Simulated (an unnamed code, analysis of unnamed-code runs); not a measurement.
# K2PdCl4 (P4/mmm), nudged elastic band: K_i by the interstitialcy path (q = +1)

Wanted: path and barrier of a jump of K in K2PdCl4 (P4/mmm) at charge +1. The case: K_i by the interstitialcy path, in a cell of 42 host atoms with 1 K put in.

Program: the unnamed code. Level of theory: plane-wave PAW DFT, PBEsol; nudged elastic band between two relaxed defect structures at fixed charge in a uniform background. Results are calculated unless marked as measured.

### Step 1. The structure

The cell holds 43 atoms: 13 K, 6 Pd and 24 Cl. Its edges and angles: a = 9.890 Å, b = 9.890 Å, c = 12.264 Å, α = 90.0°, β = 90.0°, γ = 90.0°. It derives from K2PdCl4 (space group P4/mmm). Nearest the centre at fractional (0.375, 0.875, 0.167): K43 at 1.75 Å, K1 at 1.75 Å, Cl23 at 2.78 Å, Cl28 at 2.78 Å, Cl9 at 2.78 Å, Cl14 at 2.78 Å, K4 at 3.91 Å, K3 at 3.91 Å. The cell carries charge +1.

The cell's shortest repeat is 9.9 Å.

### Step 2. Relaxation of the start point, charge +1

A barrier is counted from a minimum, so both ends are relaxed first. Small random displacements break the symmetry of the ideal sites, so that the defect can distort if it gains by it. The charge of +1 is set by the electron count, and a uniform background keeps the cell neutral.

The input, qp1.start/input.yaml:

```yaml
crystal:
  lattice:
    - [6.99361511, 6.99361511, 0.0]
    - [-6.99361511, 6.99361511, 0.0]
    - [0.0, 0.0, 12.26437629]
  atoms:
    - { symbol: K, position: [0.25, 0.75, 0.16666667] }
    - { symbol: K, position: [0.75, 0.25, 0.16666667] }
    - { symbol: K, position: [0.25, 0.25, 0.16666667] }
    - { symbol: K, position: [0.75, 0.75, 0.16666667] }
    - { symbol: Pd, position: [0.0, 0.0, 0.0] }
    - { symbol: Pd, position: [0.5, 0.5, 0.0] }
    - { symbol: Cl, position: [0.0, 0.76809166, 0.0] }
    - { symbol: Cl, position: [0.5, 0.26809166, 0.0] }
    - { symbol: Cl, position: [0.23190834, 0.0, 0.0] }
    - { symbol: Cl, position: [0.73190834, 0.5, 0.0] }
    - { symbol: Cl, position: [0.26809166, 0.5, 0.0] }
    - { symbol: Cl, position: [0.76809166, 0.0, 0.0] }
    - { symbol: Cl, position: [0.0, 0.23190834, 0.0] }
    - { symbol: Cl, position: [0.5, 0.73190834, 0.0] }
    - { symbol: K, position: [0.25, 0.75, 0.5] }
    - { symbol: K, position: [0.75, 0.25, 0.5] }
    - { symbol: K, position: [0.25, 0.25, 0.5] }
    - { symbol: K, position: [0.75, 0.75, 0.5] }
    - { symbol: Pd, position: [0.0, 0.0, 0.33333333] }
    - { symbol: Pd, position: [0.5, 0.5, 0.33333333] }
    - { symbol: Cl, position: [0.0, 0.76809166, 0.33333333] }
    - { symbol: Cl, position: [0.5, 0.26809166, 0.33333333] }
    - { symbol: Cl, position: [0.23190834, 0.0, 0.33333333] }
    - { symbol: Cl, position: [0.73190834, 0.5, 0.33333333] }
    - { symbol: Cl, position: [0.26809166, 0.5, 0.33333333] }
    - { symbol: Cl, position: [0.76809166, 0.0, 0.33333333] }
    - { symbol: Cl, position: [0.0, 0.23190834, 0.33333333] }
    - { symbol: Cl, position: [0.5, 0.73190834, 0.33333333] }
    - { symbol: K, position: [0.25, 0.75, 0.83333333] }
    - { symbol: K, position: [0.75, 0.25, 0.83333333] }
    - { symbol: K, position: [0.25, 0.25, 0.83333333] }
    - { symbol: K, position: [0.75, 0.75, 0.83333333] }
    - { symbol: Pd, position: [0.0, 0.0, 0.66666667] }
    - { symbol: Pd, position: [0.5, 0.5, 0.66666667] }
    - { symbol: Cl, position: [0.0, 0.76809166, 0.66666667] }
    - { symbol: Cl, position: [0.5, 0.26809166, 0.66666667] }
    - { symbol: Cl, position: [0.23190834, 0.0, 0.66666667] }
    - { symbol: Cl, position: [0.73190834, 0.5, 0.66666667] }
    - { symbol: Cl, position: [0.26809166, 0.5, 0.66666667] }
    - { symbol: Cl, position: [0.76809166, 0.0, 0.66666667] }
    - { symbol: Cl, position: [0.0, 0.23190834, 0.66666667] }
    - { symbol: Cl, position: [0.5, 0.73190834, 0.66666667] }
    - { symbol: K, position: [0.5, 1.0, 0.166667] }
total_charge: 1
basis:
  ecutwfc: 420
  xc_grid: 2
hamiltonian:
  xc: pbesol
kpoints:
  mp_grid: { grid: [1, 1, 1] }
scf:
  occupations: { method: fixed }
  max_iter: 120
output:
  forces: true
relax:
  f_tol: 0.02
  max_steps: 70
  random_displacement: { amplitude: 0.03, seed: 5219 }
```

Command:

```console
$ dft run input.yaml --threads 4 --pin off --max-ram 7536MiB --backend cpu --events-out ev --progress --plain --runs-dir out
```

Numbers of over 12 decimals in the logs are rounded to 6 here.

The log of the run:

```text
[... repeated set-up lines and file paths are left out, and long positions are rounded to six places ...]
The last accepted step is kept in <dir> (removed where the run ends without a failure and the disk answers)
Engine: dft, x86_64-unknown-linux-gnu
Pseudopotentials: kind: paw
Pseudopotential: K, paw, valence charge 9, recommended cutoff 420 eV (normal), K.paw
Pseudopotential: Pd, paw, valence charge 18, recommended cutoff 420 eV (normal), Pd.paw
Pseudopotential: Cl, paw, valence charge 7, recommended cutoff 420 eV (normal), Cl.paw
Functional definition: PBEsol
  exchange = pbesol_x
  correlation = pbesol_c
Crystal: 43 atoms, lattice volume = 1199.717 Å³
Basis set: ecut = 420 eV, 23469 PW (Γ), exchange–correlation on 144×144×180 points (8 copies of the dense FFT grid, shifted against one another)
Bands: 239, of which v1, the nominal top of the filled ones, is band 196 counted from 1 (195 counted from 0)
Symmetry: 1 space group operations
k-points: 1
Non-local potential: K, projectors of the file, l = 0: 3, l = 1: 2, l = 2: 2
Non-local potential: Pd, projectors of the file, l = 0: 2, l = 1: 2, l = 2: 2, l = 3: 1
Non-local potential: Cl, projectors of the file, l = 0: 2, l = 1: 2, l = 2: 2
PAW form: soft (Blöchl's): semilocal exchange-correlation on the pseudo side does not see the compensation charge
PAW frozen core: K, regenerated for the run's functional, and the local potential with it (the file was generated under x = pbe(κ = 0.804, μ = 0.219515), c = pbe(β = 0.066725))
PAW frozen core: Pd, regenerated for the run's functional, and the local potential with it (the file was generated under x = pbe(κ = 0.804, μ = 0.219515), c = pbe(β = 0.066725))
PAW frozen core: Cl, regenerated for the run's functional, and the local potential with it (the file was generated under x = pbe(κ = 0.804, μ = 0.219515), c = pbe(β = 0.066725))
PAW one-centre angular grid: K, 110 points (default); XC on 64 Gauss nodes
PAW one-centre angular grid: Pd, 590 points (default); XC on 64 Gauss nodes
PAW one-centre angular grid: Cl, 110 points (default); XC on 64 Gauss nodes
Initial density: superposition of atomic densities (neutral atoms scaled as one to the charged cell's electrons: chi_scale 0, normalization atom), corrected by the library's trained network
Initial wavefunctions: pseudopotential atomic-orbital guess
Functional: x = pbesol(κ = 0.804, μ = 0.123457), c = pbesol(β = 0.046)
SCF iter   1: F=—  HF=-86671.347726 eV  |F-HF|=—  |Δ(HF+E_count)|=         —  Δρ=6.38e-3  dr2=1.02e0  ethr=1.77e-3  ⟨swp⟩=4.0  Hψ=727  notcnv=0  defer=37
preconditioner: auto → Resta (q_TF=auto, 2.264 Å⁻¹)  ε∞=3.4  [insulator: Δε(μ)=1.312 eV  Ē_g=12.438 eV  n_scr=244 (ndim 8)  ℏωp=19.1 eV  f_vac=0.124  ε∞_Penn≈3.4]
SCF iter   2: F=—  HF=-86671.182697 eV  |F-HF|=—  |Δ(HF+E_count)|=   1.65e-1  Δρ=3.80e-3  dr2=1.82e-1  ethr=2.59e-4  ⟨swp⟩=3.0  Hψ=355  notcnv=0  defer=41
SCF iter   3: F=—  HF=-86671.153519 eV  |F-HF|=—  |Δ(HF+E_count)|=   2.92e-2  Δρ=1.01e-3  dr2=2.84e-2  ethr=4.65e-5  ⟨swp⟩=3.0  Hψ=382  notcnv=0  defer=41
SCF iter   4: F=—  HF=-86671.150413 eV  |F-HF|=—  |Δ(HF+E_count)|=   3.11e-3  Δρ=3.38e-4  dr2=3.85e-3  ethr=7.24e-6  ⟨swp⟩=2.0  Hψ=300  notcnv=0  defer=41
SCF iter   5: F=—  HF=-86671.152710 eV  |F-HF|=—  |Δ(HF+E_count)|=   2.30e-3  Δρ=2.18e-4  dr2=9.31e-4  ethr=9.82e-7  ⟨swp⟩=2.0  Hψ=422  notcnv=0  defer=40
SCF iter   6: F=—  HF=-86671.152744 eV  |F-HF|=—  |Δ(HF+E_count)|=   3.39e-5  Δρ=1.47e-4  dr2=3.60e-4  ethr=2.37e-7  ⟨swp⟩=2.0  Hψ=399  notcnv=0  defer=40
SCF iter   7: F=—  HF=-86671.152736 eV  |F-HF|=—  |Δ(HF+E_count)|=   8.24e-6  Δρ=3.87e-5  dr2=2.88e-5  ethr=9.19e-8  ⟨swp⟩=2.0  Hψ=450  notcnv=0  defer=39
SCF iter   8: F=-86671.152741 eV  HF=-86671.152741 eV  |F-HF|=2.50e-8  |Δ(HF+E_count)|=   5.52e-6  Δρ=9.18e-6  dr2=1.86e-6  ethr=2.55e-9  ⟨swp⟩=4.0  Hψ=723  notcnv=0
SCF 1 converged in 8 iterations: F = -86671.152741 eV  dr2 = 1.86e-6
  greatest PAW one-centre occupation: 0.999 electrons in one spin orbital (limit 2), on the Pd atom at site 18 (counted from 0), in its partial waves of l = 0
relax step   1: F+E_penalty+E_count = -86671.15274117 eV  Δ(F+E_penalty+E_count) = +0.000e0 eV  max|allowed force component| = 9.495e-1 eV/Å  Δτ_max = 0.0000 Å  (8 SCF iters, dr2 threshold 1.00e-5 eV, accepted)
[... the SCF cycles and remarks between the steps are left out from here to the last step ...]
relax step   2: F+E_penalty+E_count = -86671.56828253 eV  Δ(F+E_penalty+E_count) = -4.155e-1 eV  max|allowed force component| = 3.252e-1 eV/Å  Δτ_max = 0.1949 Å  (7 SCF iters, dr2 threshold 5.63e-5 eV, accepted)
relax step   3: F+E_penalty+E_count = -86671.60679721 eV  Δ(F+E_penalty+E_count) = -3.851e-2 eV  max|allowed force component| = 4.477e-2 eV/Å  Δτ_max = 0.0825 Å  (6 SCF iters, dr2 threshold 6.61e-6 eV, accepted)
SCF iter   1: F=—  HF=-86671.608468 eV  |F-HF|=—  |Δ(HF+E_count)|=         —  Δρ=1.09e-3  dr2=6.70e-3  ethr=3.01e-5  ⟨swp⟩=5.0  Hψ=455  notcnv=0  defer=41
SCF iter   2: F=—  HF=-86671.606839 eV  |F-HF|=—  |Δ(HF+E_count)|=   1.63e-3  Δρ=4.96e-4  dr2=1.04e-3  ethr=1.71e-6  ⟨swp⟩=2.0  Hψ=389  notcnv=0  defer=41
SCF iter   3: F=—  HF=-86671.606646 eV  |F-HF|=—  |Δ(HF+E_count)|=   1.93e-4  Δρ=1.08e-4  dr2=8.45e-5  ethr=2.65e-7  ⟨swp⟩=2.0  Hψ=384  notcnv=0  defer=37
SCF iter   4: F=—  HF=-86671.608538 eV  |F-HF|=—  |Δ(HF+E_count)|=   1.89e-3  Δρ=6.91e-5  dr2=7.37e-5  ethr=2.16e-8  ⟨swp⟩=2.0  Hψ=398  notcnv=0  defer=37
SCF iter   5: F=—  HF=-86671.608525 eV  |F-HF|=—  |Δ(HF+E_count)|=   1.31e-5  Δρ=1.35e-5  dr2=2.18e-6  ethr=1.88e-8  ⟨swp⟩=2.0  Hψ=397  notcnv=0  defer=37
SCF iter   6: F=—  HF=-86671.608526 eV  |F-HF|=—  |Δ(HF+E_count)|=   1.13e-6  Δρ=3.37e-6  dr2=1.92e-7  ethr=5.55e-10  ⟨swp⟩=2.0  Hψ=367  notcnv=0  defer=37
SCF iter   7: F=-86671.608527 eV  HF=-86671.608527 eV  |F-HF|=1.11e-8  |Δ(HF+E_count)|=   1.35e-7  Δρ=9.79e-7  dr2=1.67e-8  ethr=2.55e-11  ⟨swp⟩=4.0  Hψ=728  notcnv=0
SCF 4 converged in 7 iterations: F = -86671.608527 eV  dr2 = 1.67e-8
relax step   4: F+E_penalty+E_count = -86671.60852663 eV  Δ(F+E_penalty+E_count) = -1.729e-3 eV  max|allowed force component| = 1.838e-3 eV/Å  Δτ_max = 0.0175 Å  (7 SCF iters, accepted)
SCF converged after 7 iterations
Free energy (F): -86671.608527 eV
Harris-Foulkes:  -86671.608527 eV  (|F-HF|=1.11e-8)
Internal energy: -86671.608527 eV  (E = F + TS)
E sigma→0 (E₀):  -86671.608527 eV
Fermi energy:    3.101375 eV
--- Per-component energies (eV) ---
  E_band       = -4293.491771
  E_kinetic    = 10236.341617
  E_local      = -39446.028199  (includes V_loc(G=0)·N_el)
  E_nonlocal   = 2188.756218
  E_hartree    = 15657.901981
  E_xc         = -5274.468144
  E_vxc        = -6294.110884  (∫ρ·V_xc dr)
  E_paw        = -47415.950903  (= ΣΔE_a)
  E_vpaw       = -2294.251605  (= ΣTr[D̂ρ^β])
  E_aug_tail   = 0.003426  (compensation charges beyond the density's cutoff)
  E_ewald      = -22623.264544
  E_core_change = 5.100022  (= ΣΔE_core)
  E_smearing   = -0.000000  (= −TS)
  E_closure    = -0.000000  (closes the sum)
  E_deformation_potential = 10.499187  (in the stress; not in F)
  Σ components = -86671.608527   (vs F -86671.608527, Δ=0.00e0)
--- Forces (eV/Å), atoms counted from 1 ---
  atom   1  K      0.00032788     0.00105727    -0.00007988
  atom   2  K     -0.00064231    -0.00163546     0.00003518
  atom   3  K      0.00125038    -0.00041325     0.00008760
  atom   4  K     -0.00096146    -0.00004487     0.00033521
  [... 4 atoms left out ...]
  atom   9  Cl     0.00042977     0.00075937    -0.00049207
  [... 4 atoms left out ...]
  atom  14  Cl    -0.00106547     0.00002737    -0.00010716
  [... 6 atoms left out ...]
  atom  21  Cl    -0.00016214     0.00036961    -0.00022878
  [... 1 atom left out ...]
  atom  23  Cl     0.00092364     0.00045581    -0.00024865
  [... 1 atom left out ...]
  atom  25  Cl     0.00011436    -0.00008105    -0.00009318
  [... 2 atoms left out ...]
  atom  28  Cl    -0.00012749     0.00024254     0.00004585
  [... 14 atoms left out ...]
  atom  43  K      0.00061762    -0.00050773    -0.00132018
  max |Σ_I F_I| component: 5.55e-5 eV/Å
--- Relaxed structure (4 steps of the walk, 4 accepted, 0 SCFs on fresh bases) ---
  F+E_penalty+E_count = -86671.60852663 eV   max|allowed force component| = 1.838e-3 eV/Å
  atoms:
    - { symbol: K, position: [0.231142, 0.731441, 0.166569] }
    - { symbol: K, position: [0.768673, 0.268821, 0.166681] }
    - { symbol: K, position: [0.231231, 0.268898, 0.166672] }
    - { symbol: K, position: [0.768523, 0.731440, 0.166548] }
    [... 4 atoms left out ...]
    - { symbol: Cl, position: [0.232660, 6.792341968456239e-5, 0.007576] }
    [... 4 atoms left out ...]
    - { symbol: Cl, position: [0.499961, 0.732851, 0.007447] }
    [... 6 atoms left out ...]
    - { symbol: Cl, position: [-0.000181, 0.768731, 0.333798] }
    [... 1 atom left out ...]
    - { symbol: Cl, position: [0.232625, 5.699656745555837e-5, 0.325832] }
    [... 1 atom left out ...]
    - { symbol: Cl, position: [0.268470, 0.500190, 0.333888] }
    [... 2 atoms left out ...]
    - { symbol: Cl, position: [0.499811, 0.732944, 0.325727] }
    [... 14 atoms left out ...]
    - { symbol: K, position: [0.499859, 1.000215, 0.166794] }
```

Elapsed: 17 s, on 4 threads of Intel Xeon Platinum 8259CL at 2.50GHz (Skylake/Cascade Lake), shared host; peak memory 1.3 GiB; 61 s of CPU time.

Step by step:

| step | energy less that of the first step (eV) | largest force component (eV/Å) |
| --- | --- | --- |
| 1 | 0.0000 | 0.9495 |
| 2 | -0.4155 | 0.3252 |
| 3 | -0.4541 | 0.0448 |
| 4 | -0.4558 | 0.0018 |

The atoms that moved most (Å, from the sites as typed, ahead of the random displacement):

| atom | dx | dy | dz | length |
| --- | --- | --- | --- | --- |
| K2 | 0.001 | 0.262 | 0.001 | 0.262 |
| K3 | -0.262 | 0.001 | 0.001 | 0.262 |
| K1 | 0.000 | -0.262 | -0.001 | 0.262 |
| K4 | 0.261 | 0.000 | -0.001 | 0.261 |
| Cl9 | 0.006 | 0.006 | 0.093 | 0.094 |
| Cl8 | 0.006 | -0.006 | 0.093 | 0.094 |
| Cl26 | -0.006 | -0.006 | -0.093 | 0.094 |
| Cl28 | -0.007 | 0.006 | -0.093 | 0.093 |

Neighbours of K43 at the end:

| atom | distance (Å) |
| --- | --- |
| Cl26 | 3.284 |
| Cl28 | 3.284 |
| Cl22 | 3.285 |
| Cl23 | 3.285 |
| Cl8 | 3.285 |
| Cl9 | 3.286 |
| Cl12 | 3.287 |
| Cl14 | 3.288 |

Read from the output:

- free energy: -86671.6085 eV
- r.m.s. move of the farther half of the atoms: 0.05919 Å
- largest move from the ideal geometry of this structure, a common shift of the far atoms taken out: 0.2622 Å

The relaxation gained 0.456 eV and ended with a largest force component of 0.0018 eV/Å.

### Step 3. Relaxation of the end point, charge +1

The end point is relaxed in the same cell and settings, so that the two energies compare. Atoms more than 3.2 Å from the middle of the hop start where the first relaxation left them, the nearer ones on or close to their ideal places, with small random displacements.

The input, qp1.end/input.yaml:

```yaml
crystal:
  lattice:
    - [6.99361511, 6.99361511, 0.0]
    - [-6.99361511, 6.99361511, 0.0]
    - [0.0, 0.0, 12.26437629]
  atoms:
    - { symbol: K, position: [0.3839, 0.4503, 0.1667] }
    - { symbol: K, position: [0.76793437, 0.26788174, 0.16671252] }
    - { symbol: K, position: [0.23049271, 0.26795933, 0.16670374] }
    - { symbol: K, position: [0.76778446, 0.73050083, 0.16657907] }
[... 2 atom lines left out ...]
    - { symbol: Cl, position: [-0.00091227, 0.76790138, -0.00067787] }
[... 1 atom line left out ...]
    - { symbol: Cl, position: [0.23190834, 0.0, 0.0] }
[... 1 atom line left out ...]
    - { symbol: Cl, position: [0.26784986, 0.49918961, -0.00064818] }
[... 2 atom lines left out ...]
    - { symbol: Cl, position: [0.5, 0.73190834, 0.0] }
[... 6 atom lines left out ...]
    - { symbol: Cl, position: [-0.00091927, 0.76779189, 0.33382914] }
[... 1 atom line left out ...]
    - { symbol: Cl, position: [0.23190834, 0.0, 0.33333333] }
[... 1 atom line left out ...]
    - { symbol: Cl, position: [0.26773128, 0.49925084, 0.3339189] }
[... 2 atom lines left out ...]
    - { symbol: Cl, position: [0.5, 0.73190834, 0.33333333] }
[... 14 atom lines left out ...]
    - { symbol: K, position: [0.25, 0.75, 0.166667] }
total_charge: 1
basis:
  ecutwfc: 420
  xc_grid: 2
hamiltonian:
  xc: pbesol
kpoints:
  mp_grid: { grid: [1, 1, 1] }
scf:
  occupations: { method: fixed }
  max_iter: 120
output:
  forces: true
relax:
  f_tol: 0.02
  max_steps: 70
  random_displacement: { amplitude: 0.01, seed: 5219 }
```

The log of the run:

```text
[...]
Crystal: 43 atoms, lattice volume = 1199.717 Å³
Basis set: ecut = 420 eV, 23469 PW (Γ), exchange–correlation on 144×144×180 points (8 copies of the dense FFT grid, shifted against one another)
Bands: 239, of which v1, the nominal top of the filled ones, is band 196 counted from 1 (195 counted from 0)
Symmetry: 1 space group operations
k-points: 1
[...]
SCF iter   1: F=—  HF=-86666.429092 eV  |F-HF|=—  |Δ(HF+E_count)|=         —  Δρ=7.19e-3  dr2=1.36e0  ethr=1.77e-3  ⟨swp⟩=4.0  Hψ=874  notcnv=0  defer=37
[...]
SCF iter   8: F=-86666.141143 eV  HF=-86666.141142 eV  |F-HF|=9.61e-7  |Δ(HF+E_count)|=   6.49e-6  Δρ=1.05e-5  dr2=2.40e-6  ethr=2.55e-9  ⟨swp⟩=4.0  Hψ=724  notcnv=0
SCF 1 converged in 8 iterations: F = -86666.141143 eV  dr2 = 2.40e-6
[...]
[... 14 atoms left out ...]
  atom  43  K      0.00092683    -0.00016051     0.00151703
  max |Σ_I F_I| component: 1.66e-5 eV/Å
--- Relaxed structure (14 steps of the walk, 14 accepted, 0 SCFs on fresh bases) ---
  F+E_penalty+E_count = -86670.08020186 eV   max|allowed force component| = 1.310e-2 eV/Å
  atoms:
    - { symbol: K, position: [0.361013, 0.361248, 0.166529] }
    - { symbol: K, position: [0.753013, 0.254455, 0.166628] }
    - { symbol: K, position: [0.145297, 0.147955, 0.166495] }
    - { symbol: K, position: [0.752414, 0.754616, 0.166642] }
    [... 4 atoms left out ...]
    - { symbol: Cl, position: [0.230533, -0.003736, -0.022903] }
    [... 1 atom left out ...]
    - { symbol: Cl, position: [0.274824, 0.511802, -0.023050] }
    [... 2 atoms left out ...]
    - { symbol: Cl, position: [0.504819, 0.739572, -0.002937] }
    [... 8 atoms left out ...]
    - { symbol: Cl, position: [0.230547, -0.003706, 0.356170] }
    [... 1 atom left out ...]
    - { symbol: Cl, position: [0.274861, 0.511856, 0.356403] }
    [... 2 atoms left out ...]
    - { symbol: Cl, position: [0.504838, 0.739620, 0.336253] }
    [... 14 atoms left out ...]
    - { symbol: K, position: [0.252404, 0.754307, 0.166627] }
[key lines of the parts left out:]
SCF converged after 7 iterations
Free energy (F): -86670.080202 eV
Fermi energy:    3.095643 eV
```

Run time: 55 s. Hardware: 4 threads; peak memory 1.3 GiB; 3.4 min of CPU time.

Step by step:

| step | energy less that of the first step (eV) | largest force component (eV/Å) |
| --- | --- | --- |
| 1 | 0.0000 | 3.8689 |
| 2 | -2.1940 | 1.9659 |
| 3 | -3.3087 | 0.8559 |
| 4 | -3.8004 | 0.3326 |
| 5 | -3.9004 | 0.0887 |
| 6 | -3.9232 | 0.0570 |
| 7 | -3.9309 | 0.0460 |
| 8 | -3.9334 | 0.0510 |
| 9 | -3.9353 | 0.0373 |
| 10 | -3.9378 | 0.0081 |
| 11 | -3.9378 | 0.0081 |
| 12 | -3.9386 | 0.0168 |
| 13 | -3.9389 | 0.0108 |
| 14 | -3.9391 | 0.0131 |

The atoms that moved most (Å, from the sites as typed, ahead of the random displacement):

| atom | dx | dy | dz | length |
| --- | --- | --- | --- | --- |
| K3 | 0.244 | -1.435 | -0.002 | 1.456 |
| K1 | 0.463 | -0.783 | -0.002 | 0.910 |
| Cl8 | 0.016 | 0.156 | -0.381 | 0.412 |
| Cl22 | 0.017 | 0.157 | 0.379 | 0.411 |
| Pd20 | -0.009 | 0.141 | 0.316 | 0.346 |
| Pd6 | -0.010 | 0.141 | -0.315 | 0.345 |
| Pd5 | -0.011 | -0.019 | -0.313 | 0.314 |
| Pd19 | -0.012 | -0.018 | 0.313 | 0.313 |

Neighbours of K43 at the end:

| atom | distance (Å) |
| --- | --- |
| Cl7 | 3.250 |
| Cl21 | 3.251 |
| Cl14 | 3.252 |
| Cl28 | 3.253 |
| Cl9 | 3.343 |
| Cl23 | 3.343 |
| Cl11 | 3.349 |
| Cl25 | 3.349 |

This step gave:

```yaml
free_energy: -86670.0802 eV
r_m_s_move_of_the_farther_half_of_the_atoms: 0.1113 Å
largest_move_from_the_ideal_geometry_of_this_structure_a_common_shift_of_the_far_atoms_taken_out: 1.497 Å
```

The relaxation gained 3.939 eV and ended with a largest force component of 0.013 eV/Å. The end lies 1.528 eV above the start.

(Continued in part 2 of 3.)

[Logs are printed without paths, hosts, clocks, repeated set-up lines and the standing remarks that a program may print on its own settings, such as how far it seeks lower states.]

[Hosts, paths, dates, database ids (printed as entryN), source tags and the programs' standing remarks are cut or masked in the printed files.]
